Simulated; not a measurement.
**V_N in AlN (F-43m), charge −1**

Aim: the structure, spin and electronic states of V_N in AlN (F-43m) with charge −1. The model is a cell of 54 host atoms with 1 N taken out.

Method: plane-wave PAW DFT, r2SCAN; relaxation and single points of a defect supercell at fixed charge in a uniform background.

## (1) Set-up

The cell holds 53 atoms: 27 Al and 26 N. Its edges and angles: a = 9.408 Å, b = 9.408 Å, c = 9.408 Å, α = 60.0°, β = 60.0°, γ = 60.0°. It derives from AlN (space group F-43m). Nearest the centre at fractional (0.417, 0.417, 0.417): Al32 at 1.92 Å, Al28 at 1.92 Å, Al27 at 1.92 Å, Al44 at 1.92 Å, N24 at 3.14 Å, N29 at 3.14 Å, N22 at 3.14 Å, N31 at 3.14 Å. The cell carries charge −1.

Structure file:

```xyz
53
Lattice="0.0000 6.6525 6.6525 6.6525 0.0000 6.6525 6.6525 6.6525 0.0000" Properties=species:S:1:pos:R:3 pbc="T T T"
Al    0.0000    0.0000    0.0000
N     1.1088    1.1088    1.1088
Al    2.2175    2.2175    0.0000
N     3.3263    3.3263    1.1088
Al    4.4350    4.4350    0.0000
N     5.5438    5.5438    1.1088
Al    2.2175    0.0000    2.2175
N     3.3263    1.1088    3.3263
Al    4.4350    2.2175    2.2175
N     5.5438    3.3263    3.3263
Al    6.6525    4.4350    2.2175
N     7.7613    5.5438    3.3263
Al    4.4350    0.0000    4.4350
N     5.5438    1.1088    5.5438
Al    6.6525    2.2175    4.4350
N     7.7613    3.3263    5.5438
Al    8.8700    4.4350    4.4350
N     9.9788    5.5438    5.5438
Al    0.0000    2.2175    2.2175
N     1.1088    3.3263    3.3263
Al    2.2175    4.4350    2.2175
N     3.3263    5.5438    3.3263
Al    4.4350    6.6525    2.2175
N     5.5438    7.7613    3.3263
Al    2.2175    2.2175    4.4350
N     3.3263    3.3263    5.5438
Al    4.4350    4.4350    4.4350
Al    6.6525    6.6525    4.4350
N     7.7613    7.7613    5.5438
Al    4.4350    2.2175    6.6525
N     5.5438    3.3263    7.7613
Al    6.6525    4.4350    6.6525
N     7.7613    5.5438    7.7613
Al    8.8700    6.6525    6.6525
N     9.9788    7.7613    7.7613
Al    0.0000    4.4350    4.4350
N     1.1088    5.5438    5.5438
Al    2.2175    6.6525    4.4350
N     3.3263    7.7613    5.5438
Al    4.4350    8.8700    4.4350
N     5.5438    9.9788    5.5438
Al    2.2175    4.4350    6.6525
N     3.3263    5.5438    7.7613
Al    4.4350    6.6525    6.6525
N     5.5438    7.7613    7.7613
Al    6.6525    8.8700    6.6525
N     7.7613    9.9788    7.7613
Al    4.4350    4.4350    8.8700
N     5.5438    5.5438    9.9788
Al    6.6525    6.6525    8.8700
N     7.7613    7.7613    9.9788
Al    8.8700    8.8700    8.8700
N     9.9788    9.9788    9.9788
```

The host's dielectric constants go in as inputs: 4.64 for the electrons alone, 8.51 with the ions, computed on the host (DFPT, PBEsol, on the r2SCAN cell), and a cell off the functional's own equilibrium shifts the ionic part.

The relaxed host is scaled by +1.5 % along all axes; the dielectric constants are those of the unstrained host.

The cell's shortest repeat is 9.4 Å.

## (2) Relaxing the atoms, r2SCAN

Random displacements of about 0.05 Å break the site symmetry at the start, so that the relaxation can reach a distorted minimum if there is one. Forces are taken at one point at (¼, ¼, ¼). The cell holds 1 electron more than the neutral one, with a uniform background that keeps it neutral on the whole.

File qm1.relax/input.yaml:

```yaml
crystal:
  lattice:
    - [0.0, 6.65250271, 6.65250271]
    - [6.65250271, 0.0, 6.65250271]
    - [6.65250271, 6.65250271, 0.0]
  atoms:
    - { symbol: Al, position: [0.0, 0.0, 0.0] }
    - { symbol: "N", position: [0.08333333, 0.08333333, 0.08333333] }
    - { symbol: Al, position: [0.0, 0.0, 0.33333333] }
    - { symbol: "N", position: [0.08333333, 0.08333333, 0.41666667] }
    - { symbol: Al, position: [0.0, 0.0, 0.66666667] }
    - { symbol: "N", position: [0.08333333, 0.08333333, 0.75] }
    - { symbol: Al, position: [0.0, 0.33333333, 0.0] }
    - { symbol: "N", position: [0.08333333, 0.41666667, 0.08333333] }
    - { symbol: Al, position: [0.0, 0.33333333, 0.33333333] }
    - { symbol: "N", position: [0.08333333, 0.41666667, 0.41666667] }
    - { symbol: Al, position: [0.0, 0.33333333, 0.66666667] }
    - { symbol: "N", position: [0.08333333, 0.41666667, 0.75] }
    - { symbol: Al, position: [0.0, 0.66666667, 0.0] }
    - { symbol: "N", position: [0.08333333, 0.75, 0.08333333] }
    - { symbol: Al, position: [0.0, 0.66666667, 0.33333333] }
    - { symbol: "N", position: [0.08333333, 0.75, 0.41666667] }
    - { symbol: Al, position: [0.0, 0.66666667, 0.66666667] }
    - { symbol: "N", position: [0.08333333, 0.75, 0.75] }
    - { symbol: Al, position: [0.33333333, 0.0, 0.0] }
    - { symbol: "N", position: [0.41666667, 0.08333333, 0.08333333] }
    - { symbol: Al, position: [0.33333333, 0.0, 0.33333333] }
    - { symbol: "N", position: [0.41666667, 0.08333333, 0.41666667] }
    - { symbol: Al, position: [0.33333333, 0.0, 0.66666667] }
    - { symbol: "N", position: [0.41666667, 0.08333333, 0.75] }
    - { symbol: Al, position: [0.33333333, 0.33333333, 0.0] }
    - { symbol: "N", position: [0.41666667, 0.41666667, 0.08333333] }
    - { symbol: Al, position: [0.33333333, 0.33333333, 0.33333333] }
    - { symbol: Al, position: [0.33333333, 0.33333333, 0.66666667] }
    - { symbol: "N", position: [0.41666667, 0.41666667, 0.75] }
    - { symbol: Al, position: [0.33333333, 0.66666667, 0.0] }
    - { symbol: "N", position: [0.41666667, 0.75, 0.08333333] }
    - { symbol: Al, position: [0.33333333, 0.66666667, 0.33333333] }
    - { symbol: "N", position: [0.41666667, 0.75, 0.41666667] }
    - { symbol: Al, position: [0.33333333, 0.66666667, 0.66666667] }
    - { symbol: "N", position: [0.41666667, 0.75, 0.75] }
    - { symbol: Al, position: [0.66666667, 0.0, 0.0] }
    - { symbol: "N", position: [0.75, 0.08333333, 0.08333333] }
    - { symbol: Al, position: [0.66666667, 0.0, 0.33333333] }
    - { symbol: "N", position: [0.75, 0.08333333, 0.41666667] }
    - { symbol: Al, position: [0.66666667, 0.0, 0.66666667] }
    - { symbol: "N", position: [0.75, 0.08333333, 0.75] }
    - { symbol: Al, position: [0.66666667, 0.33333333, 0.0] }
    - { symbol: "N", position: [0.75, 0.41666667, 0.08333333] }
    - { symbol: Al, position: [0.66666667, 0.33333333, 0.33333333] }
    - { symbol: "N", position: [0.75, 0.41666667, 0.41666667] }
    - { symbol: Al, position: [0.66666667, 0.33333333, 0.66666667] }
    - { symbol: "N", position: [0.75, 0.41666667, 0.75] }
    - { symbol: Al, position: [0.66666667, 0.66666667, 0.0] }
    - { symbol: "N", position: [0.75, 0.75, 0.08333333] }
    - { symbol: Al, position: [0.66666667, 0.66666667, 0.33333333] }
    - { symbol: "N", position: [0.75, 0.75, 0.41666667] }
    - { symbol: Al, position: [0.66666667, 0.66666667, 0.66666667] }
    - { symbol: "N", position: [0.75, 0.75, 0.75] }
  host:
    repeats: [3, 3, 3]
    atoms:
      - { symbol: Al, position: [0.0, 0.0, 0.0] }
      - { symbol: "N", position: [0.25, 0.25, 0.25] }
total_charge: -1
basis:
  ecutwfc: 500
  xc_grid: 2
hamiltonian:
  xc: r2scan
  pseudopotentials: { kind: paw, paw: { folder: soft_1 } }
kpoints:
  mp_grid: { grid: [1, 1, 1], shift: [0.25, 0.25, 0.25] }
scf:
  occupations: { method: fixed }
  max_iter: 80
output:
  forces: true
  charged_corrections:
    epsilon: 4.64
    static_epsilon: 8.51
    defect_position: [0.416667, 0.416667, 0.416667]
relax:
  f_tol: 0.02
  max_steps: 80
  random_displacement: { amplitude: 0.05, seed: 9169 }
checkpoint:
  write: "../qm1.relax.run"
  compress: false
  write_wavefunctions: true
  write_every: 100000
```

Started as:

```console
dft run input.yaml --threads 4 --pin off --max-ram 7536MiB --backend cpu --events-out ev --progress --plain --runs-dir out
```

Numbers of over 12 decimals in the logs are rounded to 6 here.

The log of the run:

```text
[... repeated set-up lines and file paths are left out, and long positions are rounded to six places ...]
Engine: dft, aarch64-unknown-linux-gnu
Pseudopotentials: kind: paw
Pseudopotential: Al, paw, valence charge 3, recommended cutoff 500 eV (meta_gga), soft_1/Al.paw
Pseudopotential: N, paw, valence charge 5, recommended cutoff 500 eV (meta_gga), soft_1/N.paw
Functional definition: r2SCAN
  parameter k0 = 0.174
  parameter k1 = 0.065
  parameter a1 = 4.9479
  exchange = r2scan_x(k0 = k0, k1 = k1, a1 = a1)
  correlation = r2scan_c
Crystal: 53 atoms, lattice volume = 588.824 Å³
Basis set: ecut = 500 eV, 15065 PW (Γ), exchange–correlation on 144×144×144 points (8 copies of the dense FFT grid, shifted against one another)
Bands: 159, of which v1, the nominal top of the filled ones, is band 106 counted from 1 (105 counted from 0)
Symmetry: 1 space group operations
k-points: 1
Non-local potential: Al, projectors of the file, l = 0: 2, l = 1: 2, l = 2: 1
Non-local potential: N, projectors of the file, l = 0: 2, l = 1: 2, l = 2: 1
PAW form: soft (Blöchl's): semilocal exchange-correlation on the pseudo side does not see the compensation charge
PAW frozen core: Al, regenerated for the run's functional (the file was generated under x = pbe(κ = 0.804, μ = 0.219515), c = pbe(β = 0.066725))
PAW frozen core: N, regenerated for the run's functional (the file was generated under x = pbe(κ = 0.804, μ = 0.219515), c = pbe(β = 0.066725))
PAW one-centre angular grid: Al, 302 points (default); XC on 160 Gauss nodes
PAW one-centre angular grid: N, 302 points (default); XC on 160 Gauss nodes
Initial density: superposition of atomic densities (chi_scale 0.1, normalization cell, long waves kept (reshape's long-wave potential 0.17 eV rms))
Initial wavefunctions: pseudopotential atomic-orbital guess
Functional: x = r2scan, c = r2scan; τ floored in thin density (d = 2e-4 eV/Å³)
SCF iter   1: F=—  HF=-24684.924251 eV  |F-HF|=—  |Δ(HF+E_count)|=         —  Δρ=1.21e-1  dr2=1.10e2  dr2_τ=1.27e1  ethr=3.10e-3  ⟨swp⟩=5.0  Hψ=518  notcnv=0  defer=50
preconditioner: auto → Resta (q_TF=auto, 2.301 Å⁻¹)  ε∞=3.3  [insulator: Δε(μ)=0.429 eV  Ē_g=14.576 eV  n_scr=112 (ndim 8)  ℏωp=22.3 eV  f_vac=0.000  ε∞_Penn≈3.3]
SCF iter   2: F=—  HF=-24659.710915 eV  |F-HF|=—  |Δ(HF+E_count)|=    2.52e1  Δρ=4.49e-2  dr2=7.94e0  dr2_τ=2.52e0  ethr=3.10e-3  ⟨swp⟩=4.0  Hψ=350  notcnv=0  defer=48
SCF iter   3: F=—  HF=-24661.927791 eV  |F-HF|=—  |Δ(HF+E_count)|=    2.22e0  Δρ=2.29e-2  dr2=2.06e0  dr2_τ=1.06e-1  ethr=3.10e-3  ⟨swp⟩=3.0  Hψ=214  notcnv=0  defer=48
SCF iter   4: F=—  HF=-24662.173038 eV  |F-HF|=—  |Δ(HF+E_count)|=   2.45e-1  Δρ=2.33e-3  dr2=2.90e-2  dr2_τ=4.30e-3  ethr=9.73e-4  ⟨swp⟩=3.0  Hψ=220  notcnv=0  defer=49
SCF iter   5: F=—  HF=-24662.173860 eV  |F-HF|=—  |Δ(HF+E_count)|=   8.22e-4  Δρ=1.02e-3  dr2=5.95e-3  dr2_τ=9.54e-4  ethr=1.37e-5  ⟨swp⟩=3.0  Hψ=221  notcnv=0  defer=51
SCF iter   6: F=—  HF=-24662.173364 eV  |F-HF|=—  |Δ(HF+E_count)|=   4.96e-4  Δρ=2.45e-4  dr2=3.50e-4  dr2_τ=3.09e-5  ethr=2.80e-6  ⟨swp⟩=3.0  Hψ=267  notcnv=0  defer=51
SCF iter   7: F=—  HF=-24662.173573 eV  |F-HF|=—  |Δ(HF+E_count)|=   2.09e-4  Δρ=9.32e-5  dr2=7.10e-5  dr2_τ=4.92e-6  ethr=1.65e-7  ⟨swp⟩=2.0  Hψ=195  notcnv=0  defer=51
SCF iter   8: F=-24662.173576 eV  HF=-24662.173578 eV  |F-HF|=1.86e-6  |Δ(HF+E_count)|=   5.13e-6  Δρ=3.11e-5  dr2=6.22e-6  dr2_τ=7.58e-7  ethr=4.72e-9  ⟨swp⟩=3.0  Hψ=465  notcnv=0
SCF 1 converged in 8 iterations: F = -24662.173576 eV  dr2 = 6.22e-6
  greatest PAW one-centre occupation: 0.802 electrons in one spin orbital (limit 2), on the N atom at site 44 (counted from 0), in its partial waves of l = 0
relax step   1: F+E_penalty+E_count = -24662.17357588 eV  Δ(F+E_penalty+E_count) = +0.000e0 eV  max|allowed force component| = 1.935e0 eV/Å  Δτ_max = 0.0000 Å  (8 SCF iters, dr2 threshold 1.00e-5 eV, accepted)
[... the SCF cycles and remarks between the steps are left out from here to the last step ...]
relax step   2: F+E_penalty+E_count = -24663.17210608 eV  Δ(F+E_penalty+E_count) = -9.985e-1 eV  max|allowed force component| = 9.868e-1 eV/Å  Δτ_max = 0.0923 Å  (6 SCF iters, dr2 threshold 1.00e-4 eV, accepted)
relax step   3: F+E_penalty+E_count = -24663.64631281 eV  Δ(F+E_penalty+E_count) = -4.742e-1 eV  max|allowed force component| = 3.473e-1 eV/Å  Δτ_max = 0.0652 Å  (5 SCF iters, dr2 threshold 6.09e-5 eV, accepted)
relax step   4: F+E_penalty+E_count = -24663.61724530 eV  Δ(F+E_penalty+E_count) = +2.907e-2 eV  max|allowed force component| = 8.093e-1 eV/Å  Δτ_max = 0.1925 Å  (7 SCF iters, dr2 threshold 1.49e-5 eV, rejected (line search))
relax step   5: F+E_penalty+E_count = -24663.76290928 eV  Δ(F+E_penalty+E_count) = -1.166e-1 eV  max|allowed force component| = 3.651e-1 eV/Å  Δτ_max = 0.0677 Å  (8 SCF iters, accepted)
relax step   6: F+E_penalty+E_count = -24663.87453372 eV  Δ(F+E_penalty+E_count) = -1.116e-1 eV  max|allowed force component| = 1.280e-1 eV/Å  Δτ_max = 0.1000 Å  (6 SCF iters, dr2 threshold 1.65e-5 eV, accepted)
relax step   7: F+E_penalty+E_count = -24663.88673125 eV  Δ(F+E_penalty+E_count) = -1.220e-2 eV  max|allowed force component| = 7.789e-2 eV/Å  Δτ_max = 0.0202 Å  (6 SCF iters, dr2 threshold 2.01e-6 eV, accepted)
relax step   8: F+E_penalty+E_count = -24663.88867643 eV  Δ(F+E_penalty+E_count) = -1.945e-3 eV  max|allowed force component| = 4.592e-2 eV/Å  Δτ_max = 0.0147 Å  (6 SCF iters, dr2 threshold 7.46e-7 eV, accepted)
relax step   9: F+E_penalty+E_count = -24663.88923177 eV  Δ(F+E_penalty+E_count) = -5.553e-4 eV  max|allowed force component| = 1.503e-2 eV/Å  Δτ_max = 0.0071 Å  (4 SCF iters, dr2 threshold 7.33e-7 eV, accepted)
iter 1 solved again at ethr=3.25e-10 eV; its pass at ethr=3.10e-3 eV (dr2=6.90e-7 eV) is discarded
SCF iter   1: F=—  HF=-24663.889232 eV  |F-HF|=—  |Δ(HF+E_count)|=         —  Δρ=1.10e-5  dr2=6.89e-7  dr2_τ=3.05e-8  ethr=3.25e-10  ⟨swp⟩=1.0  Hψ=376  notcnv=0  defer=46
SCF iter   2: F=—  HF=-24663.889232 eV  |F-HF|=—  |Δ(HF+E_count)|=   1.67e-7  Δρ=6.38e-6  dr2=2.35e-7  dr2_τ=6.48e-9  ethr=3.25e-10  ⟨swp⟩=3.0  Hψ=209  notcnv=0  defer=46
SCF iter   3: F=-24663.889232 eV  HF=-24663.889232 eV  |F-HF|=2.10e-8  |Δ(HF+E_count)|=   1.40e-7  Δρ=2.90e-6  dr2=5.08e-8  dr2_τ=8.46e-9  ethr=4.72e-11  ⟨swp⟩=4.0  Hψ=377  notcnv=0
SCF 10 converged in 3 iterations: F = -24663.889232 eV  dr2 = 5.08e-8
relax step  10: F+E_penalty+E_count = -24663.88923193 eV  Δ(F+E_penalty+E_count) = -1.570e-7 eV  max|allowed force component| = 1.502e-2 eV/Å  Δτ_max = 0.0000 Å  (3 SCF iters, accepted)
NSCF: frozen V_eff on 1 k-points
the band table was solved once a step of the walk had ended and its energy, with any forces and stress, was formed, with the checks that follow a solve (944 applications of the Hamiltonian). They found nothing against the state; [...]
iter 1 solved again at ethr=2.40e-11 eV; its pass at ethr=3.10e-3 eV (dr2=5.09e-8 eV) is discarded
SCF iter   1: F=—  HF=-24663.889232 eV  |F-HF|=—  |Δ(HF+E_count)|=         —  Δρ=2.90e-6  dr2=5.08e-8  dr2_τ=8.44e-9  ethr=2.40e-11  ⟨swp⟩=1.0  Hψ=442  notcnv=0
SCF iter   2: F=-24663.889232 eV  HF=-24663.889232 eV  |F-HF|=4.17e-9  |Δ(HF+E_count)|=   2.11e-9  Δρ=1.06e-6  dr2=7.65e-9  dr2_τ=1.41e-9  ethr=2.40e-11  ⟨swp⟩=3.0  Hψ=375  notcnv=0
SCF 11 converged in 2 iterations: F = -24663.889232 eV  dr2 = 7.65e-9
NSCF: frozen V_eff on 1 k-points
the band table was solved once a step of the walk had ended and its energy, with any forces and stress, was formed, with the checks that follow a solve (635 applications of the Hamiltonian). They found nothing against the state; [...]
SCF converged after 2 iterations
Free energy (F): -24663.889232 eV
Harris-Foulkes:  -24663.889232 eV  (|F-HF|=4.17e-9)
Internal energy: -24663.889232 eV  (E = F + TS)
E sigma→0 (E₀):  -24663.889232 eV
Fermi energy:    9.676461 eV
--- Per-component energies (eV) ---
  E_band       = 224.310163
  E_kinetic    = 4092.536205
  E_local      = -5793.848439  (includes V_loc(G=0)·N_el)
  E_nonlocal   = 1134.465421
  E_hartree    = 2173.609688
  E_xc         = -2530.122638
  E_vxc        = -3085.886653  (∫ρ·V_xc dr)
  E_paw        = -16197.462922  (= ΣΔE_a)
  E_vpaw       = -635.220712  (= ΣTr[D̂ρ^β])
  E_aug_tail   = 0.000299  (compensation charges beyond the density's cutoff)
  E_vtau       = 165.044801  (kinetic-family band-sum trace: ∫τ·v_τ [+ j·A + Jᵃ·Aᵃ] dr)
  E_ewald      = -7540.675244
  E_core_change = -2.391603  (= ΣΔE_core)
  E_smearing   = -0.000000  (= −TS)
  E_closure    = 0.000000  (closes the sum)
  E_deformation_potential = -16.260550  (in the stress; not in F)
  Σ components = -24663.889232   (vs F -24663.889232, Δ=0.00e0)
--- Forces (eV/Å), atoms counted from 1 ---
  atom   1  Al    -0.00127572    -0.00386451    -0.00125669
  atom   2  N     -0.00235293     0.00268704     0.00027277
  [... 9 atoms left out ...]
  atom  12  N     -0.01058601    -0.00160429     0.00084399
  [... 3 atoms left out ...]
  atom  16  N     -0.00348033    -0.00008423     0.00180698
  [... 7 atoms left out ...]
  atom  24  N     -0.00091459    -0.01465008     0.00174456
  [... 2 atoms left out ...]
  atom  27  Al    -0.00339750    -0.00468192     0.00369793
  atom  28  Al     0.01499046     0.00586614     0.01166405
  [... 2 atoms left out ...]
  atom  31  N     -0.00191726     0.00911842    -0.00097863
  atom  32  Al     0.00955154     0.00483192    -0.00792335
  [... 6 atoms left out ...]
  atom  39  N     -0.00468007     0.00394272    -0.00240880
  [... 3 atoms left out ...]
  atom  43  N      0.00301521    -0.00123550     0.00098368
  atom  44  Al    -0.00546436     0.00065616     0.00017937
  [... 9 atoms left out ...]
  max |Σ_I F_I| component: 3.47e-3 eV/Å
--- Charged-cell corrections in eV (Makov–Payne, q = -1.000 e, ε = 8.510) ---
  F (periodic)     = -24663.889232  (uncorrected; the corrections below are reported, never added to it)
  E_corr1          = +0.291544  (monopole, q²α_M/2εL)
  F Makov-Payne    = -24663.597688  (F + E_corr1; no measured alignment; for a localised charge, not one spread in a band: unchecked)
  no potential alignment in this run, which stands beside a crystal: run the host's input off dft write-host-input, and read the two finished runs by dft place-levels (neither reads a slab, a wire or a sheet, whose cell leaves a vacuum)
--- Band table (eV) ---
  k-point 0: bands = ["-9.2312", "-8.5442", "-8.2068", "-8.1562", [... 151 left out ...] "16.9558", "17.2363", "17.4191", "17.4228"]
--- Relaxed structure (10 steps of the walk, 9 accepted, 0 SCFs on fresh bases) ---
  F+E_penalty+E_count = -24663.88923193 eV   max|allowed force component| = 1.502e-2 eV/Å
  atoms:
    - { symbol: Al, position: [-7.470085946362669e-5, 0.000220, -0.000670] }
    - { symbol: N, position: [0.083747, 0.084094, 0.082567] }
    [... 9 atoms left out ...]
    - { symbol: N, position: [0.077787, 0.422201, 0.753061] }
    [... 3 atoms left out ...]
    - { symbol: N, position: [0.091436, 0.746339, 0.415153] }
    [... 7 atoms left out ...]
    - { symbol: N, position: [0.421949, 0.077999, 0.753112] }
    [... 2 atoms left out ...]
    - { symbol: Al, position: [0.323186, 0.323419, 0.355284] }
    - { symbol: Al, position: [0.326610, 0.326778, 0.656438] }
    [... 2 atoms left out ...]
    - { symbol: N, position: [0.413928, 0.754397, 0.077839] }
    - { symbol: Al, position: [0.357952, 0.661228, 0.326297] }
    [... 6 atoms left out ...]
    - { symbol: N, position: [0.745968, 0.091813, 0.415171] }
    [... 3 atoms left out ...]
    - { symbol: N, position: [0.754018, 0.414258, 0.077921] }
    - { symbol: Al, position: [0.660835, 0.358215, 0.326463] }
    [... 9 atoms left out ...]
```

It took 75 s on 4 threads of Arm Neoverse V1, shared host; peak memory 1.2 GiB; 4.8 min of CPU time.

The steps of the relaxation:

```csv
step,energy less that of the first step (eV),largest force component (eV/Å)
1,0.0000,1.9346
2,-0.9985,0.9868
3,-1.4727,0.3473
4,-1.4437,0.8093
5,-1.5893,0.3651
6,-1.7010,0.1280
7,-1.7132,0.0779
8,-1.7151,0.0459
9,-1.7157,0.0150
10,-1.7157,0.0150
```

Relaxation step 4 was tried and not accepted.

The atoms that moved most (Å, from the sites as typed, ahead of the random displacement, the mean shift of all atoms taken out):

```csv
atom,dx,dy,dz,length
Al32,-0.085,0.117,0.124,0.190
Al44,0.118,-0.085,0.123,0.190
Al28,-0.114,-0.113,-0.092,0.185
Al27,0.078,0.078,-0.137,0.176
N45,0.014,0.071,0.034,0.080
N33,0.071,0.014,0.034,0.080
N22,-0.062,0.012,-0.032,0.071
N10,0.012,-0.062,-0.032,0.070
```

The largest force component ends at 0.0150 eV/Å, within the tolerance of 0.02 eV/Å. The energy fell by 1.72 eV, counted from the randomly displaced start.

The atoms nearest to the centre after the run:

```csv
atom,distance (Å)
Al28,1.849
Al44,1.885
Al32,1.888
Al27,1.914
N39,3.077
N29,3.079
N16,3.081
N26,3.083
```

(Continued in part 2 of 2.)

[Logs are printed without paths, hosts, clocks, repeated set-up lines and the standing remarks that a program may print on its own settings, such as how far it seeks lower states.]

[Hosts, paths, dates, database ids (printed as entryN), source tags and the programs' standing remarks are cut or masked in the printed files.]

[A defect's name tells the site on which it was built; relaxed atoms can leave that site.]

[For some hosts the program warned that the k-mesh of the response run may be too coarse for force constants and the static dielectric constant; such warnings are not shown here.]
